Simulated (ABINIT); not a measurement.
# Li2O (Fm-3m): a self-consistent loop beyond G0W0, cycle by cycle

How far does self-consistency move the gap of Li2O (Fm-3m)?

Calculated with ABINIT 10.8.3; LDA and many-body steps on it, plane waves.

## 1. Set-up

It takes space group Fm-3m (No. 225, cubic). The conventional cell has a = 4.610 Å, b = 4.610 Å, c = 4.610 Å, α = 90.00°, β = 90.00°, γ = 90.00°. Nearest to Li lie 4 O at 2.00 Å. Nearest to O lie 8 Li at 2.00 Å. Farther neighbours and most contacts between anions are not listed.

The cell and positions come from the Crystallography Open Database and are kept as given unless a step says otherwise.

## 2. Empty states on the mesh, 4×4×4 mesh, 39 bands

This step: ABINIT 10.8.3; DFT, LDA, plane waves, norm-conserving pseudopotentials.

The sums over transitions need many empty states on a uniform mesh; this step solves for them.

The input, run.abi:

```
acell 3*1.0 Angstrom
rprim 
  -0.000000000000 2.305000000000 2.305000000000
  2.305000000000 0.000000000000 2.305000000000
  2.305000000000 2.305000000000 -0.000000000000
ntypat 2
znucl 3 8
natom 3
typat 1 1 2
xred 
  0.250000000000 0.250000000000 0.250000000000
  0.750000000000 0.750000000000 0.750000000000
  0.000000000000 0.000000000000 0.000000000000
pp_dirpath "pseudos"
pseudos "Li.upf, O.upf"
ecut 36
ngkpt 4 4 4
nshiftk 1
shiftk 0 0 0
kptopt 1
chksymbreak 0
iscf -2
irdden 1
istwfk *1
nband 39
nbdbuf 4
tolwfr 1e-09
nstep 60
prtvol 0
indata_prefix "in"
outdata_prefix "out"
tmpdata_prefix "tmp"
```

Run with:

```
> OMP_NUM_THREADS=1 mpirun -n 4 abinit run.abi > log
```

Numbers of over 12 decimals in the logs are rounded to 6 here.

What it wrote:

```text
.Version 10.8.3 of ABINIT. v10.8.2 released Aug 2026.

 Symmetries : space group Fm -3 m (#225); Bravais cF (face-center cubic)
[... echo of the input left out ...]
== DATASET  1 ==================================================================
-   mpi_nproc: 4, omp_nthreads: 1 (-1 if OMP is not activated)

--- !DatasetInfo
iteration_state: {dtset: 1, }
dimensions: {natom: 3, nkpt: 8, mband: 39, nsppol: 1, nspinor: 1, nspden: 1, mpw: 1724, }
cutoff_energies: {ecut:  36.0, pawecutdg:  -1.0, }
[...]
1.03605    1.03605    1.04509    1.20495    1.72840    1.72840    1.72840    1.80955
   1.80955    1.86131    1.86131    1.86131    1.93558    1.93558    1.93558    2.15627
   2.15627    2.15627    2.17348    2.48567    2.48670    2.49227    2.49699
 prteigrs : prtvol=0 or 1, do not print more k-points.

== END DATASET(S) ==============================================================
================================================================================

 -outvars: echo values of variables after computation  --------
            nband          39
             nkpt           8
          spgroup         225
 [... the other variables as echoed above ...]

 Calculation completed.
```

It took 4 s on 4 MPI ranks of Arm Neoverse V1, shared host; peak memory 0.24 GiB; 16 s of CPU time.

Numbers from this step:

| Property | Result |
| --- | --- |
| gap | 4.840 eV |
| k of the valence top | 0, 0, 0 |
| k of the conduction bottom | 0.5, 0.5, 0 |
| least direct gap | 5.306 eV |
| k points computed | 8 |
| lowest point of the top converged band, above the valence top | 56.5695 eV |

On this mesh the gap is 4.840 eV.

The density comes from a self-consistent run that is not shown.

## 3. Screening, 4×4×4 mesh, 35 bands, screening to 130.6 eV

The RPA dielectric matrix is built and inverted for each q.

This step: RPA screening on LDA, plane waves, norm-conserving pseudopotentials.

Changes to run.abi since step 2:

```diff
@@ -21,10 +21,11 @@
 chksymbreak 0
-iscf -2
-irdden 1
 istwfk *1
-nband 39
-nbdbuf 4
-tolwfr 1e-09
-nstep 60
-prtvol 0
+occopt 1
+irdwfk 1
+optdriver 3
+nband 35
+ecuteps 4.8
+inclvkb 2
+awtr 1
+symchi 1
 indata_prefix "in"
```

What it wrote:

```text
.Version 10.8.3 of ABINIT. v10.8.2 released Aug 2026.

 Symmetries : space group Fm -3 m (#225); Bravais cF (face-center cubic)
[... echo of the input left out ...]
== DATASET  1 ==================================================================
-   mpi_nproc: 4, omp_nthreads: 1 (-1 if OMP is not activated)

--- !DatasetInfo
iteration_state: {dtset: 1, }
dimensions: {natom: 3, nkpt: 8, mband: 35, nsppol: 1, nspinor: 1, nspden: 1, mpw: 1724, }
cutoff_energies: {ecut:  36.0, pawecutdg:  -1.0, }
electrons: {nelect:   1.20000000E+01, charge:   0.00000000E+00, occopt:   1.00000000E+00, tsmear:   1.00000000E-02, }

 SCREENING: Calculation of the susceptibility and dielectric matrices

 Based on a program developped by R.W. Godby, V. Olevano, G. Onida, and L. Reining.
 Incorporated in ABINIT by V. Olevano, G.-M. Rignanese, and M. Torrent.
.Using double precision arithmetic ; gwpc =  8

[... cell and pseudopotentials left out ...]
--------------------------------------------------------------------------------

 ==== K-mesh for the wavefunctions ====
 Number of points in the irreducible wedge :     8
[... list of points left out ...]
 Together with 48 symmetry operations and time-reversal symmetry
 yields    64 points in the full Brillouin Zone.

 ==== Q-mesh for the screening function ====
 Number of points in the irreducible wedge :     8
[... list of points left out ...]
 Together with 48 symmetry operations and time-reversal symmetry
 yields    64 points in the full Brillouin Zone.

 setmesh: FFT mesh size selected  =    24x   24x   24
          total number of points  =        13824

 vcoul_init : cutoff-mode = AUXILIARY_FUNCTION
 q-points for optical limit:   1
     1)      0.000010    0.000020    0.000030

- screening: taking advantage of time-reversal symmetry
- Maximum band index for partially occupied states nbvw = 6
- Remaining bands to be divided among processors   nbcw = 29
- Number of bands treated by each node ~7

 Number of electrons calculated from density =   12.0000; Expected =   12.0000
 average of density, n =  0.072601
 r_s =    1.4870
 omega_plasma =   25.9912 [eV]

 calculating chi0 at frequencies [eV] :
  1    0.000000E+00    0.000000E+00
  2    0.000000E+00    2.599121E+01

--------------------------------------------------------------------------------
  q-point number  1        q = ( 0.000000, 0.000000, 0.000000) [r.l.u.]
--------------------------------------------------------------------------------
[... chi0 elements left out ...]
 For q-point:  0.000010 0.000020 0.000030
  dielectric constant =   2.8281
  dielectric constant without local fields =   3.0729

  Average fulfillment of the sum rule on Im[epsilon] for q-point    1 :     49.23  [%]
[... wings left out ...]
  q-point number  2        q = ( 0.250000, 0.000000, 0.000000) [r.l.u.]
--------------------------------------------------------------------------------
[... chi0 elements left out ...]
  Average fulfillment of the sum rule on Im[epsilon] for q-point    2 :     68.29  [%]

 [... 6 further q-points ...]
```

It took 4 s on 4 MPI ranks; peak memory 0.39 GiB; 16 s of CPU time.

This step gave:

| Quantity | Value |
| --- | --- |
| ε∞ with local fields, on this mesh, along the program's q direction | 2.828 |
| the same without local fields | 3.073 |
| plasma frequency | 25.99 eV |
| plane waves in the screening matrix | 65 |

Local fields lower ε∞ by 8 %. On a Γ-centred mesh this coarse the value itself is usually too large, while a short band sum pulls it down.

## 4. G0W0

The self-energy is evaluated for the states that the input lists, and the levels follow from it, in one-shot runs by the linearised quasiparticle equation.

This step: G0W0 on LDA, plane waves, norm-conserving pseudopotentials.

Changes to run.abi since step 3:

```diff
@@ -24,8 +24,17 @@
 irdwfk 1
-optdriver 3
+optdriver 4
 nband 35
+gwcalctyp 0
+ecutsigx 36
+symsigma 1
+nkptgw 2
+kptgw 
+  0.0000000000 0.0000000000 0.0000000000
+  0.5000000000 0.5000000000 0.0000000000
+bdgw 
+  4 10
+  5 9
 ecuteps 4.8
-inclvkb 2
-awtr 1
-symchi 1
+irdscr 1
+ppmodel 1
 indata_prefix "in"
```

What it wrote:

```text
.Version 10.8.3 of ABINIT. v10.8.2 released Aug 2026.

 Symmetries : space group Fm -3 m (#225); Bravais cF (face-center cubic)
[... echo of the input left out ...]
== DATASET  1 ==================================================================
-   mpi_nproc: 4, omp_nthreads: 1 (-1 if OMP is not activated)

--- !DatasetInfo
iteration_state: {dtset: 1, }
dimensions: {natom: 3, nkpt: 8, mband: 35, nsppol: 1, nspinor: 1, nspden: 1, mpw: 1724, }
cutoff_energies: {ecut:  36.0, pawecutdg:  -1.0, }
electrons: {nelect:   1.20000000E+01, charge:   0.00000000E+00, occopt:   1.00000000E+00, tsmear:   1.00000000E-02, }

 SIGMA: Calculation of the GW corrections

 Based on a program developped by R.W. Godby, V. Olevano, G. Onida, and L. Reining.
 Incorporated in ABINIT by V. Olevano, G.-M. Rignanese, and M. Torrent.
.Using double precision arithmetic ; gwpc =  8

[... cell and pseudopotentials left out ...]
--------------------------------------------------------------------------------

 ==== K-mesh for the wavefunctions ====
 Number of points in the irreducible wedge :     8
[... list of points left out ...]
 Together with 48 symmetry operations and time-reversal symmetry
 yields    64 points in the full Brillouin Zone.

 ==== Q-mesh for screening function ====
 Number of points in the irreducible wedge :     8
[... list of points left out ...]
 Together with 48 symmetry operations and time-reversal symmetry
 yields    64 points in the full Brillouin Zone.

 vcoul_init : cutoff-mode = AUXILIARY_FUNCTION
 q-points for optical limit:   1
     1)      0.000010    0.000020    0.000030
 setmesh: FFT mesh size selected  =    36x   36x   36
          total number of points  =        46656

 Number of electrons calculated from density =   12.0000; Expected =   12.0000
 average of density, n =  0.072601
 r_s =    1.4870
 omega_plasma =   25.9912 [eV]

 === KS Band Gaps ===
  >>>> For spin  1
   Minimum direct gap =   5.3066 [eV], located at k-point      :   0.0000  0.0000  0.0000
   Fundamental gap    =   4.8404 [eV], Top of valence bands at :   0.0000  0.0000  0.0000
                                       Bottom of conduction at :   0.5000  0.5000  0.0000
 SIGMA fundamental parameters:
 PLASMON POLE MODEL  1
 number of plane-waves for SigmaX                 1687
 number of plane-waves for SigmaC and W             65
 number of plane-waves for wavefunctions          1687
 number of bands                                    35
 number of independent spin polarizations            1
 number of spinorial components                      1
 number of k-points in IBZ                           8
 number of q-points in IBZ                           8
 number of symmetry operations                      48
 number of k-points in BZ                           64
 number of q-points in BZ                           64
 number of frequencies for dSigma/dE                 9
 frequency step for dSigma/dE [eV]                0.25
 number of omega for Sigma on real axis              0
 max omega for Sigma on real axis  [eV]           0.00
 zcut for avoiding poles [eV]                     0.10

 EPSILON^-1 parameters (SCR file):
 dimension of the eps^-1 matrix on file             65
 dimension of the eps^-1 matrix used                65
 number of plane-waves for wavefunctions          1687
 number of bands                                    35
 number of q-points in IBZ                           8
 number of frequencies                               2
 number of real frequencies                          1
 number of imag frequencies                          1

 matrix elements of self-energy operator (all in [eV])

 Perturbative Calculation

--- !SelfEnergy_ee
iteration_state: {dtset: 1, }
kpoint     : [   0.000,    0.000,    0.000, ]
spin       : 1
KS_gap     :    5.307
QP_gap     :    7.702
Delta_QP_KS:    2.395
data: !SigmaeeData |
     Band     E0 <VxcDFT>   SigX SigC(E0)      Z dSigC/dE  Sig(E)    E-E0       E
        4   0.575 -19.074 -24.686   4.236   0.792  -0.263 -20.163  -1.090  -0.514
        5   0.575 -19.074 -24.686   4.236   0.792  -0.263 -20.163  -1.090  -0.514
        6   0.575 -19.074 -24.686   4.236   0.792  -0.263 -20.163  -1.090  -0.514
        7   5.882 -10.964  -6.079  -3.344   0.848  -0.179  -9.658   1.306   7.188
        8  12.234  -9.780  -3.533  -3.797   0.858  -0.166  -7.678   2.102  14.336
        9  12.234  -9.780  -3.533  -3.797   0.858  -0.166  -7.678   2.102  14.336
[...]
--- !SelfEnergy_ee
iteration_state: {dtset: 1, }
kpoint     : [   0.500,    0.500,    0.000, ]
spin       : 1
KS_gap     :    6.272
QP_gap     :    8.891
Delta_QP_KS:    2.618
data: !SigmaeeData |
     Band     E0 <VxcDFT>   SigX SigC(E0)      Z dSigC/dE  Sig(E)    E-E0       E
[...]
7   5.416  -8.711  -3.876  -3.284   0.859  -0.164  -7.378   1.333   6.749
        8  13.891 -12.976  -5.959  -4.220   0.814  -0.228 -10.699   2.277  16.168
        9  13.891 -12.976  -5.959  -4.220   0.814  -0.228 -10.699   2.277  16.168

== END DATASET(S) ==============================================================
================================================================================

 -outvars: echo values of variables after computation  --------
           etotal      0.0000000000E+00
            nband          35
             nkpt           8
          spgroup         225
 [... the other variables as echoed above ...]

 Calculation completed.
```

Run time: 2.5 s. Hardware: 4 MPI ranks; peak memory 0.12 GiB.

Numbers from this step:

* G0W0 gap on the points computed: 7.263 eV
* starting gap on the mesh: 4.840 eV
* k of the valence top: 0, 0, 0
* k of the conduction bottom: 0.5, 0.5, 0
* Z at the valence top: 0.792
* Z at the conduction bottom: 0.859
* least direct G0W0 gap on the computed points: 7.702 eV

The gap on the mesh goes from 4.84 eV to 7.26 eV, a correction of +2.42 eV.

## 5. evGW0, cycle 1

This step: evGW0 on LDA, plane waves, norm-conserving pseudopotentials.

Changes to run.abi since step 4:

```diff
@@ -26,12 +26,24 @@
 nband 35
-gwcalctyp 0
+gwcalctyp 10
 ecutsigx 36
 symsigma 1
-nkptgw 2
+nkptgw 8
 kptgw 
   0.0000000000 0.0000000000 0.0000000000
+  0.2500000000 0.0000000000 0.0000000000
+  0.5000000000 0.0000000000 0.0000000000
+  0.2500000000 0.2500000000 0.0000000000
+  0.5000000000 0.2500000000 0.0000000000
+  -0.2500000000 0.2500000000 0.0000000000
   0.5000000000 0.5000000000 0.0000000000
+  -0.2500000000 0.5000000000 0.2500000000
 bdgw 
-  4 10
-  5 9
+  1 10
+  1 10
+  1 10
+  1 10
+  1 10
+  1 10
+  1 10
+  1 10
 ecuteps 4.8
```

What it wrote:

```text
.Version 10.8.3 of ABINIT. v10.8.2 released Aug 2026.

 Symmetries : space group Fm -3 m (#225); Bravais cF (face-center cubic)
[... echo of the input left out ...]
== DATASET  1 ==================================================================
-   mpi_nproc: 4, omp_nthreads: 1 (-1 if OMP is not activated)

--- !DatasetInfo
iteration_state: {dtset: 1, }
dimensions: {natom: 3, nkpt: 8, mband: 35, nsppol: 1, nspinor: 1, nspden: 1, mpw: 1724, }
cutoff_energies: {ecut:  36.0, pawecutdg:  -1.0, }
electrons: {nelect:   1.20000000E+01, charge:   0.00000000E+00, occopt:   1.00000000E+00, tsmear:   1.00000000E-02, }

 SIGMA: Calculation of the GW corrections

 Based on a program developped by R.W. Godby, V. Olevano, G. Onida, and L. Reining.
 Incorporated in ABINIT by V. Olevano, G.-M. Rignanese, and M. Torrent.
.Using double precision arithmetic ; gwpc =  8

[... cell and pseudopotentials left out ...]
--------------------------------------------------------------------------------

 ==== K-mesh for the wavefunctions ====
 Number of points in the irreducible wedge :     8
[... list of points left out ...]
 Together with 48 symmetry operations and time-reversal symmetry
 yields    64 points in the full Brillouin Zone.

 ==== Q-mesh for screening function ====
 Number of points in the irreducible wedge :     8
[... list of points left out ...]
 Together with 48 symmetry operations and time-reversal symmetry
 yields    64 points in the full Brillouin Zone.

 vcoul_init : cutoff-mode = AUXILIARY_FUNCTION
 q-points for optical limit:   1
     1)      0.000010    0.000020    0.000030
 setmesh: FFT mesh size selected  =    36x   36x   36
          total number of points  =        46656

 Number of electrons calculated from density =   12.0000; Expected =   12.0000
[...]
QP_gap     :    8.891
Delta_QP_KS:    2.618
data: !SigmaeeData |
     Band     E_DFT   <VxcDFT>   E(N-1)  <Hhartree>   SigX  SigC[E(N-1)]    Z     dSigC/dE  Sig[E(N)]  DeltaE  E(N)_pert E(N)_diago
[...]
--- !SelfEnergy_ee
iteration_state: {dtset: 1, }
kpoint     : [  -0.250,    0.500,    0.250, ]
spin       : 1
KS_gap     :    8.573
QP_gap     :   11.499
Delta_QP_KS:    2.926
data: !SigmaeeData |
     Band     E_DFT   <VxcDFT>   E(N-1)  <Hhartree>   SigX  SigC[E(N-1)]    Z     dSigC/dE  Sig[E(N)]  DeltaE  E(N)_pert E(N)_diago
[...]
9    14.542   -13.685    14.542    28.227    -6.652    -4.299     0.806    -0.241   -11.483     2.203    16.744    17.276
       10    14.542   -13.685    14.542    28.227    -6.652    -4.299     0.806    -0.241   -11.483     2.203    16.744    17.276

 New Fermi energy :        1.133155E-01 Ha ,    3.083472E+00 eV
 New Exchange energy :    -6.585779E+00 Ha ,   -1.792082E+02 eV

 === QP Band Gaps ===
  >>>> For spin  1
   Minimum direct gap =   8.2228 [eV], located at k-point      :   0.0000  0.0000  0.0000
   Fundamental gap    =   7.7685 [eV], Top of valence bands at :   0.0000  0.0000  0.0000
                                       Bottom of conduction at :   0.5000  0.5000  0.0000

 writing QP data on file : out_QPS

 Convergence of QP corrections
 >>>>> For spin  1 <<<<<
.  kptgw no:  1; Maximum DeltaE = (  -8.845   0.036) for band index:  1
.  kptgw no:  2; Maximum DeltaE = (  -8.589   0.004) for band index:  1
.  kptgw no:  3; Maximum DeltaE = (  -8.557   0.029) for band index:  2
[...]
.  kptgw no:  7; Maximum DeltaE = (  -8.718   0.038) for band index:  1
.  kptgw no:  8; Maximum DeltaE = (  -8.339   0.009) for band index:  2

== END DATASET(S) ==============================================================
================================================================================

 -outvars: echo values of variables after computation  --------
           etotal      0.0000000000E+00
            nband          35
             nkpt           8
          spgroup         225
 [... the other variables as echoed above ...]

 Calculation completed.
```

Elapsed: 9.4 s, on 4 MPI ranks; peak memory 0.62 GiB.

This step gave:

```
quasiparticle gap on the mesh                         : 7.769 eV
gap of the density functional on the mesh             : 4.840 eV
k of the valence top                                  : 0, 0, 0
k of the conduction bottom                            : 0.5, 0.5, 0
Z at the valence top                                  : 0.792
Z at the conduction bottom                            : 0.859
least direct quasiparticle gap on the computed points : 8.223 eV
```

Against G0W0 in ABINIT (4×4×4 mesh, 35 bands, screening to 130.6 eV, Godby-Needs plasmon pole), the gap moves by +0.506 eV. This first cycle still uses the starting levels; it takes the full correction, at all points of the mesh, and its linearised value is 7.263 eV.

## 6. evGW0, cycle 2

The corrected levels of the last cycle go back in.

Changes to run.abi since step 5:

```diff
@@ -51,2 +51,3 @@
 ppmodel 1
+irdqps 1
 indata_prefix "in"
```

What it wrote:

```text
.Version 10.8.3 of ABINIT. v10.8.2 released Aug 2026.

 Symmetries : space group Fm -3 m (#225); Bravais cF (face-center cubic)
[... echo of the input left out ...]
== DATASET  1 ==================================================================
-   mpi_nproc: 4, omp_nthreads: 1 (-1 if OMP is not activated)

--- !DatasetInfo
iteration_state: {dtset: 1, }
dimensions: {natom: 3, nkpt: 8, mband: 35, nsppol: 1, nspinor: 1, nspden: 1, mpw: 1724, }
cutoff_energies: {ecut:  36.0, pawecutdg:  -1.0, }
[...]
.  kptgw no:  3; Maximum DeltaE = (   0.621  -0.243) for band index:  3
[...]
.  kptgw no:  7; Maximum DeltaE = (   0.492  -0.315) for band index:  3
.  kptgw no:  8; Maximum DeltaE = (   0.152  -0.126) for band index:  3

== END DATASET(S) ==============================================================
================================================================================

 -outvars: echo values of variables after computation  --------
           etotal      0.0000000000E+00
            nband          35
             nkpt           8
          spgroup         225
 [... the other variables as echoed above ...]

 Calculation completed.
```

The job ended after 9.3 s (4 MPI ranks; peak memory 0.62 GiB; 37 s of CPU time).

This step gave:

| Quantity | Value |
| --- | --- |
| quasiparticle gap on the mesh | 7.684 eV |
| gap of the density functional on the mesh | 4.840 eV |
| k of the valence top | 0, 0, 0 |
| k of the conduction bottom | 0.5, 0.5, 0 |
| least direct quasiparticle gap on the computed points | 8.134 eV |

Against the cycle before, the gap moves by −0.085 eV.

(Part 1 of 3 ends here.)

[Paths, hosts, dates, memory and timing lines, banners, echoed tables and standing remarks are left out of the program output.]

[Logs are printed without paths, hosts, clocks, repeated set-up lines and the standing remarks that a program may print on its own settings, such as how far it seeks lower states.]

[Runs of the session that timed out or met a known fault of the program may be left out.]

[Hosts, paths, dates, database ids (printed as entryN), source tags and the programs' standing remarks are cut or masked in the printed files.]

[G0W0 gaps are taken among the corrected bands and points alone; a level outside them can change the order at an edge.]

[Where the unnamed code stands beside ABINIT at settings called matched, ABINIT's density can come from a denser mesh and the files from another edition; pairs whose starting gaps differed by over 0.03 eV were left out, so agreement reads better than it is.]
